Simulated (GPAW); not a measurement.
# InP: optical spectrum from first principles

Wanted: where InP starts to absorb, how strongly, and its refractive index. The cell comes from an older database entry, whose edges can differ from later determinations, mostly by under a per cent.

Method: DFT, PBE, plane-wave PAW (GPAW data sets), scalar-relativistic, RPA, optical limit, in GPAW 26.7.0.

The database entry behind the starting cell differs from later determinations by our own check (0.1 to 0.3 % short, probably kX units), so it need not match the best structure at ambient conditions.

## (1) The structure

The structure is cubic, space group F-43m (No. 216). Conventional cell: a = 5.861 Å, b = 5.861 Å, c = 5.861 Å, α = 90.00°, β = 90.00°, γ = 90.00°. Nearest to In lie 4 P at 2.54 Å. Nearest to P lie 4 In at 2.54 Å. Farther neighbours are not listed.

## (2) Ground state

The self-consistent density comes first; it also tells whether there is a gap, which decides the occupations and the need for a Drude term.

This step: DFT, PBE, plane-wave PAW (GPAW data sets), scalar-relativistic, ground state (GPAW 26.7.0).

The input, gs.py:

```python
from ase import Atoms
from ase.dft.bandgap import bandgap
from gpaw import GPAW, PW, FermiDirac

atoms = Atoms(['In', 'P'],
              cell=[[0.000000000000, 2.930500000000, 2.930500000000],
                    [2.930500000000, 0.000000000000, 2.930500000000],
                    [2.930500000000, 2.930500000000, 0.000000000000]],
              scaled_positions=[[0.000000000000, 0.000000000000, 0.000000000000],
                                [0.750000000000, 0.750000000000, 0.750000000000]],
              pbc=[True, True, True])
atoms.calc = GPAW(mode=PW(500), xc='PBE', kpts={'size': (7, 7, 7), 'gamma': True},
                  occupations=FermiDirac(0.05), maxiter=150, txt='gs.txt')
print('energy (eV)', atoms.get_potential_energy())
print('Fermi level (eV)', atoms.calc.get_fermi_level())
print('valence electrons', atoms.calc.get_number_of_electrons())
print('gap (eV)', bandgap(atoms.calc, output=None)[0])
print('direct gap (eV)', bandgap(atoms.calc, direct=True, output=None)[0])
atoms.calc.write('gs.gpw')
```

Run with:

```
$ OMP_NUM_THREADS=1 python gs.py
```

Numbers of over 12 decimals in the logs are rounded to 6 here.

What it wrote:

```text
__  _  _
 | _ |_)|_||  |
 |__||  | ||/\| - 26.7.0

Versions:
  Python: 3.12.14
  ASE:    3.29.0
  Numpy:  2.5.5
  Scipy:  1.18.1
  Libxc:  7.0.0

Input parameters:
  mode=PW(ecut=500.0),
  kpts=MonkhorstPack(size=(7, 7, 7), gamma=True),
  maxiter=150,
  occupations=Occupations(name='fermi-dirac', width=0.05, fixmagmom=False),
  xc=XC(name='PBE')

Diagonalizing LCAO Hamiltonian
Converting LCAO to pw mode

                     P

       In

Atoms  # Å, Bohr magnetons
|   | symbol |        x |        y |        z |    initial magnetic moments |
| 0 |     In | 0.000000 | 0.000000 | 0.000000 | ( 0.0000,  0.0000,  0.0000) |
| 1 |      P | 4.395750 | 4.395750 | 4.395750 | ( 0.0000,  0.0000,  0.0000) |

Unit cell  # Å
| periodic |        x |        y |        z |  lengths |    angles |
|      yes | 0.000000 | 2.930500 | 2.930500 | 4.144353 | 60.000000 |
|      yes | 2.930500 | 0.000000 | 2.930500 | 4.144353 | 60.000000 |
|      yes | 2.930500 | 2.930500 | 0.000000 | 4.144353 | 60.000000 |

Number of symmetries: 24
Symmetry operations  # r_c * U_cc + t_c -> r_c
|    | kind |            matrix            |
|  0 |  E   |  1, 0, 0,  0, 1, 0,  0, 0, 1 |
|  1 |  σ   |  1, 0, 0,  0, 0, 1,  0, 1, 0 |
|  2 |  σ   |  1, 0,-1,  0, 1,-1,  0, 0,-1 |
|  3 |  C3  |  1, 0,-1,  0, 0,-1,  0, 1,-1 |
|  4 |  C3  |  1,-1, 0,  0,-1, 1,  0,-1, 0 |
|  5 |  σ   |  1,-1, 0,  0,-1, 0,  0,-1, 1 |
|  6 |  σ   |  0, 1, 0,  1, 0, 0,  0, 0, 1 |
|  7 |  C3  |  0, 1, 0,  0, 0, 1,  1, 0, 0 |
|  8 |  C2  |  0, 1,-1,  1, 0,-1,  0, 0,-1 |
|  9 |  S4  |  0, 1,-1,  0, 0,-1,  1, 0,-1 |
| 10 |  C3  |  0, 0, 1,  1, 0, 0,  0, 1, 0 |
| 11 |  σ   |  0, 0, 1,  0, 1, 0,  1, 0, 0 |
| 12 |  S4  |  0, 0,-1,  1, 0,-1,  0, 1,-1 |
| 13 |  C3  |  0, 0,-1,  0, 1,-1,  1, 0,-1 |
| 14 |  S4  |  0,-1, 1,  1,-1, 0,  0,-1, 0 |
| 15 |  C2  |  0,-1, 1,  0,-1, 0,  1,-1, 0 |
| 16 |  C3  |  0,-1, 0,  1,-1, 0,  0,-1, 1 |
| 17 |  S4  |  0,-1, 0,  0,-1, 1,  1,-1, 0 |
| 18 |  S4  | -1, 1, 0, -1, 0, 1, -1, 0, 0 |
| 19 |  C3  | -1, 1, 0, -1, 0, 0, -1, 0, 1 |
| 20 |  C3  | -1, 0, 1, -1, 1, 0, -1, 0, 0 |
| 21 |  S4  | -1, 0, 1, -1, 0, 0, -1, 1, 0 |
| 22 |  σ   | -1, 0, 0, -1, 1, 0, -1, 0, 1 |
| 23 |  C2  | -1, 0, 0, -1, 0, 1, -1, 1, 0 |

BZ-sampling:
  Number of BZ points: 343
  Number of IBZ points: 20

  Monkhorst-Pack size: [7, 7, 7]
  Monkhorst-Pack shift: [0, 0, 0]

K-points  # in reciprocal-cell coordinates
|     |                                coordinates |     weight |
|   0 | (  0.00000000,   0.00000000,   0.00000000) | 0.00291545 |
|   1 | (  0.14285714,   0.14285714,   0.00000000) | 0.01749271 |
|   2 | (  0.14285714,   0.14285714,   0.14285714) | 0.02332362 |
|   3 | (  0.28571429,   0.14285714,   0.14285714) | 0.03498542 |
|   4 | (  0.28571429,   0.28571429,   0.00000000) | 0.01749271 |
|   5 | (  0.28571429,   0.28571429,   0.14285714) | 0.06997085 |
|   6 | (  0.28571429,   0.28571429,   0.28571429) | 0.02332362 |
|   7 | (  0.42857143,  -0.28571429,  -0.28571429) | 0.03498542 |
|   8 | (  0.42857143,   0.28571429,  -0.42857143) | 0.13994169 |
|   9 | (  0.42857143,   0.28571429,  -0.28571429) | 0.06997085 |
| ... |                                            |            |
|  19 | (  0.42857143,   0.42857143,   0.42857143) | 0.02332362 |

Plane wave coefficients: 1299
Cutoff: 500.0 eV

Spin-components: 1 (collinear spins)
Bands:           13
Projectors:      11
Spin-degeneracy: 2
Datatype:        complex128

Parallelization:
  kpt:    1
  domain: 1
  band:   1

Density:
  Valence electrons: 18.0
  Components: 1
  Grid points: [24 24 24]
  Charge: 0.0  # |e|

Potential:
  Grid points: [24 24 24]

species:
  In:
    name:    Indium
    id:
    Z:       49.0
    valence: 13
    core:    36
    charge:  0.0  # [|e|]
    compensation charges:
      type: gauss
      rc: 0.36  # [Å]
      lmax: 2
    cutoffs:
      filter: 2.09  # [Å]
      core: 2.48  # [Å]
    projectors
    | kind |    occ | energy [eV] | rcut [Å] |
    |   5s |  2.000 |      -8.203 |    1.185 |
    |   5p |  1.000 |      -2.521 |    1.244 |
    |   4d | 10.000 |     -18.629 |    1.148 |
    |    s |        |      19.008 |    1.185 |
    |    p |        |      24.691 |    1.244 |
    |    d |        |       8.583 |    1.148 |

    Using partial waves for In as LCAO basis

  P:
    name:    Phosphorus
    id:
    Z:       15.0
    valence: 5
    core:    10
    charge:  0.0  # [|e|]
    compensation charges:
      type: gauss
      rc: 0.30  # [Å]
      lmax: 2
    cutoffs:
      filter: 1.69  # [Å]
      core: 1.81  # [Å]
    projectors
    | kind |    occ | energy [eV] | rcut [Å] |
    |   3s |  2.000 |     -13.968 |    0.953 |
    |   3p |  3.000 |      -5.506 |    0.953 |
    |    s |        |      13.244 |    0.953 |
    |    p |        |      21.705 |    0.953 |
    |    d |        |       0.000 |    0.953 |

    Using partial waves for P as LCAO basis

Reference energy: -169278.333319  # eV

eigensolver:
  PPCG
  Converge bands: occupied
  niter=2

density mixing:
  MSR1-Mixer
  Pratt-step length: 0.05
  Maximum mixing coefficient: 0.75
  Old densities: 10
  SVD Regularization: 0.005
  Good broyden scale: 1.0
  Trust region scale: 1.0
  Backstep threshold: 4.0
  History deletion threshold: 6.0
  Fourier metric: weight=20.0, sigma=0.015

occupation numbers:
  Fermi-Dirac:
    width: 0.0500  # eV

poisson solver:
  ecut: 4000.0  # eV

xc functional:
  name: PBE with 2 nearest neighbor stencil

convergence criteria:
- Maximum [total energy] change in last 3 cyles: 0.0005 eV / valence electron
- Maximum integral of absolute [dens]ity change: 0.0001 electrons / valence electron
- Maximum integral of absolute [eigenst]ate change: 4e-08 eV^2 / valence electron
maximum number of iterations: 150

SCF iterations
|iter     |      energy | eigst |  dens |
|iter:   1||   -8.949083 | -0.31 |       |
|iter:   2||   -8.874524 | -2.09 | -1.11 |
|iter:   3||   -8.594349 | -1.55 | -1.16 |
|iter:   4||   -8.593057 | -2.99 | -1.71 |
|iter:   5||   -8.593191c| -3.74 | -2.22 |
|iter:   6||   -8.593262c| -4.98 | -2.92 |
|iter:   7||   -8.593269c| -6.07 | -3.48 |
|iter:   8||   -8.593269c| -7.11 | -4.21c|
|iter:   9||   -8.593269c| -7.63c| -5.17c|

Converged in 9 steps
SCF loop duration: 4.714 s (0.524 s/step)
Energy contributions relative to reference atoms: (reference = -169278.333319)

Energy contributions:
  Kinetic:          22.614505
  Coulomb:         -20.700697
  Zero:              0.151437
  External:          0.000000
  Xc:              -10.658511
  Entropy:          -0.000007
  Spinorbit:         0.000000
  ----------------------------
  Free energy:      -8.593273
  Extrapolated:     -8.593269

dipole moment: (-16.909770, -16.909770, -16.909770)  # |e|*Ang

Fermi level: 5.303
Eigenvalues  # (at kpt = [0.000, 0.000, 0.000])
| band index |      eig [eV] | occ [0-2] |
|          0 |        -9.181 |     2.000 |
|          1 |        -9.181 |     2.000 |
|          2 |        -9.181 |     2.000 |
|          3 |        -9.027 |     2.000 |
|          4 |        -9.027 |     2.000 |
|          5 |        -6.603 |     2.000 |
|          6 |         4.920 |     1.999 |
|          7 |         4.920 |     1.999 |
|          8 |         4.920 |     1.999 |
|          9 |         5.629 |     0.003 |
|         10 |         8.983 |     0.000 |
|         11 |         8.983 |     0.000 |
|         12 |         8.983 |     0.000 |

Gap: 0.709 eV
Transition (v -> c):
  (s=0, k=0, n=8, [0.00, 0.00, 0.00]) -> (s=0, k=0, n=9, [0.00, 0.00, 0.00])
No difference between direct/indirect transitions

--- standard output ---
energy (eV) -8.593269
Fermi level (eV) 5.303235
valence electrons 18.0
gap (eV) 0.709453
direct gap (eV) 0.709453
```

It took 6.6 s on 1 thread of Intel Xeon Platinum 8488C (Sapphire Rapids), shared host; peak memory 0.15 GiB.

This step gave:

| Quantity | Value |
| --- | --- |
| energy | -8.593 eV |
| Fermi energy | 5.303 eV |
| gap on the k-mesh | 0.7095 eV |
| direct gap on the mesh | 0.7095 eV |
| electrons | 18 |

There is a gap, 0.71 eV on this mesh (points off the mesh can give less), so no carriers' term is needed.

## (3) Bands for the response

At the fixed density, many empty bands are solved on the mesh of the response, since the spectrum sums over them.

This step: DFT, PBE, plane-wave PAW (GPAW data sets), scalar-relativistic, bands at fixed density (GPAW 26.7.0).

The input, nscf.py:

```python
from ase.dft.bandgap import bandgap
from gpaw import GPAW, FermiDirac

calc = GPAW('gs.gpw').fixed_density(kpts={'size': (10, 10, 10), 'gamma': True}, nbands=40, convergence={'bands': 34},
                                    occupations=FermiDirac(0.001), txt='nscf.txt')
print('gap (eV)', bandgap(calc, output=None)[0])
print('direct gap (eV)', bandgap(calc, direct=True, output=None)[0])
print('top band over the Fermi level (eV)', min(calc.get_eigenvalues(kpt=k)[33] for k in range(len(calc.get_ibz_k_points()))) - calc.get_fermi_level())
calc.write('full.gpw', mode='all')
```

Run with:

```
$ OMP_NUM_THREADS=1 python nscf.py
```

What it wrote:

```text
Diagonalizing LCAO Hamiltonian
Converting LCAO to pw mode
convergence criteria:
- Maximum integral of absolute [eigenst]ate change: 4e-08 eV^2 / valence electron
maximum number of iterations: 150

SCF iterations
|iter     |      energy | eigst |  dens |
|iter:   1||             | +3.52 |       |
|iter:   2||             | +1.94 |       |
|iter:   3||             | +0.90 |       |
|iter:   4||             | -0.02 |       |
|iter:   5||             | -0.80 |       |
|iter:   6||             | -1.49 |       |
|iter:   7||             | -2.16 |       |
|iter:   8||             | -2.80 |       |
|iter:   9||             | -3.48 |       |
|iter:  10||             | -4.14 |       |
|iter:  11||             | -4.81 |       |
|iter:  12||             | -5.47 |       |
|iter:  13||             | -6.08 |       |
|iter:  14||             | -6.70 |       |
|iter:  15||             | -7.24 |       |
|iter:  16||             | -7.76c|       |
SCF steps: 16
  __  _  _
 | _ |_)|_||  |
 |__||  | ||/\| - 26.7.0

Versions:
  Python: 3.12.14
  ASE:    3.29.0
  Numpy:  2.5.5
  Scipy:  1.18.1
  Libxc:  7.0.0

Input parameters:
  mode=PW(ecut=500.0),
  convergence={'bands': 34},
  gpts=array([24, 24, 24]),
  kpts=MonkhorstPack(size=(10, 10, 10), gamma=True),
  maxiter=150,
  nbands=40,
  occupations=Occupations(name='fermi-dirac', width=0.001, fixmagmom=False),
  parallel={},
  xc=XC(name='PBE')

--- standard output ---
gap (eV) 0.709453
direct gap (eV) 0.709453
top band over the Fermi level (eV) 28.482844
```

Wall time 49 s (1 thread); peak memory 0.2 GiB.

## (4) Dielectric function, RPA

Local fields let the induced charge screen the field inside the cell, which as a rule lowers ε, most along directions where the density is uneven.

This step: DFT, PBE, plane-wave PAW (GPAW data sets), scalar-relativistic, RPA, optical limit (GPAW 26.7.0).

The input, df.py:

```python
from gpaw.response.df import DielectricFunction

df = DielectricFunction('full.gpw', frequencies={'type': 'nonlinear', 'domega0': 0.03, 'omega2': 8},
                        ecut=50,
                        eta=0.15,
                        nbands=34,
                        txt='df.txt')
for direction in ['x']:
    df.get_dielectric_function(xc='RPA', direction=direction, filename=f'df_{direction}.csv')
```

Run with:

```
$ OMP_NUM_THREADS=1 python df.py
```

What it wrote:

```text
Using integrator: PointIntegrator
NonLinearFrequencyDescriptor(from 0.000 to 48.709 eV, 462 points)
Nonperiodic BCs:  [False False False]
Using integrator: PointIntegrator
NonLinearFrequencyDescriptor(from 0.000 to 48.709 eV, 462 points)
Nonperiodic BCs:  [False False False]

Calculating chi0 body with:
    Ground state adapter containing:
    Number of spins: 1
    Number of kpoints: 1000
    Number of irreducible kpoints: 47
    Number of completely occupied states: 9
    Number of partially occupied states: 9

    Linear response parametrization:
    q_c: [0.0, 0.0, 0.0]
    Number of frequency points: 462
    Planewave cutoff: 50.0
    Number of bands: 34
    Number of planewaves: 51
    Broadening (eta): 0.15

Integrating chi0 body.

Symmetries of q_c:
    Direct symmetries (Uq -> q): 24
    Indirect symmetries (TUq -> q): 24
In total 48 allowed symmetries.

47 groups of equivalent kpoints. 95.3% reduction.

Integral kind: spectral function

Calculating chi0 optical extensions with:
    Ground state adapter containing:
    Number of spins: 1
    Number of kpoints: 1000
    Number of irreducible kpoints: 47
    Number of completely occupied states: 9
    Number of partially occupied states: 9

    Linear response parametrization:
    Number of frequency points: 462
    Planewave cutoff: 50.0
    Number of bands: 34
    Number of planewaves: 51
    Broadening (eta): 0.15
Integrating chi0 head and wings.

Symmetries of q_c:
    Direct symmetries (Uq -> q): 24
    Indirect symmetries (TUq -> q): 24
In total 48 allowed symmetries.

47 groups of equivalent kpoints. 95.3% reduction.

Integral kind: spectral function wings
```

Elapsed: 7.6 s, on 1 thread; peak memory 0.28 GiB.

Numbers from this step:

| Item | Value |
| --- | --- |
| electronic dielectric constant ε∞, mean over x, y and z (by symmetry where fewer were run) | 11.86 |

The Im ε, E ∥ x has structure finer than the step of the table below, so its rows give means over 0.5 eV, whole bins alone (the curve runs from 0 to 14.0 eV). Peaks (eV: height): 0.72: 4.70, 4.24: 20.2, 5.08: 14.1.

Sum at mesh points, not converged in k; values under the direct gap are tails of Lorentzian lines. The Im ε, E ∥ x by photon energy; means over each step:

```tsv
photon energy (eV)	Im ε, E ∥ x
0.5	2.15
1.0	1.90
1.5	2.98
2.0	4.38
2.5	8.04
3.0	8.45
3.5	8.45
4.0	13.8
4.5	12.5
5.0	12.1
5.5	8.09
6.0	6.26
6.5	5.37
7.0	4.05
7.5	3.23
8.0	2.55
8.5	2.10
9.0	1.83
9.5	1.59
10.0	1.27
10.5	1.11
11.0	0.891
11.5	0.746
12.0	0.588
12.5	0.570
13.0	0.524
13.5	0.481
```

The reflectivity at normal incidence, E ∥ x has structure finer than the step of the table below, so its rows give means over 0.5 eV, whole bins alone (the curve runs from 0 to 14.0 eV). Peaks (eV: height): 4.38: 53.9, 5.22: 54.2, 5.87: 51.1, 7.04: 51.2, 7.91: 50.1, 9.75: 49.6, 10.59: 47.9.

Sum at mesh points, not converged in k. Reflectivity at normal incidence, E ∥ x against photon energy; means over each step:

```tsv
photon energy (eV)	reflectivity at normal incidence, E ∥ x (%)
0.5	31.8
1.0	27.4
1.5	31.3
2.0	33.4
2.5	34.4
3.0	34.6
3.5	33.7
4.0	42.1
4.5	46.7
5.0	45.9
5.5	48.3
6.0	48.2
6.5	46.4
7.0	49.1
7.5	47.2
8.0	48.1
8.5	46.5
9.0	43.3
9.5	45.5
10.0	42.6
10.5	45.2
11.0	43.9
11.5	42.8
12.0	41.0
12.5	33.5
13.0	31.7
13.5	27.5
```

Sum at mesh points, not converged in k; values under the direct gap are tails of Lorentzian lines. Table of loss function −Im 1/ε at q → 0, E ∥ x by energy loss; read off at these points:

```tsv
energy loss (eV)	loss function −Im 1/ε at q → 0, E ∥ x
0.0	0
0.5	0.00963
1.0	0.0147
1.5	0.0177
2.0	0.0178
2.5	0.0557
3.0	0.0503
3.5	0.0678
4.0	0.0441
4.5	0.0889
5.0	0.0726
5.5	0.122
6.0	0.132
6.5	0.148
7.0	0.154
7.5	0.200
8.0	0.225
8.5	0.261
9.0	0.353
9.5	0.351
10.0	0.478
10.5	0.431
11.0	0.558
11.5	0.702
12.0	0.986
12.5	1.34
13.0	1.53
13.5	1.84
```

Sum at mesh points, not converged in k; values under the direct gap are tails of Lorentzian lines. The Im ε, E ∥ x by photon energy; read off at these points:

```tsv
photon energy (eV)	without local fields	with local fields
0.000	0	0
0.250	0.409	0.403
0.500	1.66	1.65
0.716	4.69	4.70
0.750	4.43	4.44
1.000	1.42	1.40
1.250	1.28	1.22
1.500	3.23	3.09
1.626	4.85	4.70
1.750	3.56	3.44
2.000	3.63	3.35
2.250	8.94	8.34
2.432	9.69	9.13
2.500	9.06	8.57
2.750	7.93	7.26
3.000	9.75	8.80
3.250	10.6	9.55
3.500	8.93	7.94
3.750	9.73	8.01
4.000	17.9	13.4
4.200	24.7	19.7
4.250	24.1	20.2
4.500	12.0	10.6
4.750	12.2	9.34
5.000	17.1	13.6
5.077	16.3	14.1
5.250	10.9	10.4
5.500	9.26	7.38
5.750	9.38	8.07
6.000	6.67	5.92
6.250	6.49	5.55
6.500	5.80	5.42
6.750	4.78	4.72
7.000	3.92	4.06
7.250	3.65	3.53
7.500	3.18	3.08
7.750	3.00	3.07
8.000	2.37	2.42
8.250	2.35	2.35
8.500	1.91	2.02
8.750	1.83	1.94
9.000	1.84	1.78
9.250	1.64	1.79
9.500	1.45	1.65
9.750	1.07	1.23
10.000	1.26	1.29
10.250	1.13	1.33
10.500	0.845	1.09
10.750	0.826	0.956
11.000	0.726	0.894
11.250	0.716	0.809
11.500	0.615	0.747
11.750	0.576	0.663
12.000	0.511	0.567
12.250	0.550	0.569
12.500	0.519	0.565
12.750	0.497	0.582
13.000	0.405	0.516
13.250	0.367	0.470
13.500	0.330	0.508
13.750	0.289	0.435
```

Optical constants at common wavelengths, from n + ik = √ε:

```tsv
wavelength (nm)	n	k	R (%)	1/α
1064	3.28	0.172	28.5	493 nm
532	3.61	1.186	36.3	36 nm
405	3.35	1.360	35.5	24 nm
365	3.01	1.491	34.2	19 nm
308	3.80	1.859	42.6	13 nm
248	2.73	2.498	45.8	7.9 nm
193	1.33	2.099	45.9	7.3 nm
```

Below the direct gap, k and the depth come from the tails of the Lorentzian lines, not from transitions.

Rows near the edge hang on the gap, which this functional as a rule makes too small, and phonon-assisted absorption is left out.

## (5) Summary of results

```yaml
electronic_dielectric_constant_eps_infinity_mean_over_x_y_and_z_by_symmetry_where_fewer_were_run_rpa: 11.9
```

What this shows: At this level (PBE, RPA) InP has ε∞ = 11.9 and n = 3.09 at 1550 nm. On the mesh the gap is 0.71 eV and the least direct gap 0.71 eV. Local fields change the static value along x from 12.93 to 11.86 (-8 %). Excitons and phonon-assisted transitions are missing; PBE gaps are as a rule too small, which pulls the onset down and ε∞ up. Spin-orbit coupling is left out although heavy atoms are present. The sum runs over mesh points 0.19 Å⁻¹ apart with no interpolation, so peaks are partly noise of the mesh; over so small a direct gap single mesh points weigh heavily, so ε∞, n and their changes from run to run can be far off.

[Machine, clock and banner lines and Python warnings are left out of the logs.]

[Logs are printed without paths, hosts, clocks, repeated set-up lines and the standing remarks that a program may print on its own settings, such as how far it seeks lower states.]

[Hosts, paths, dates, database ids (printed as entryN), source tags and the programs' standing remarks are cut or masked in the printed files.]
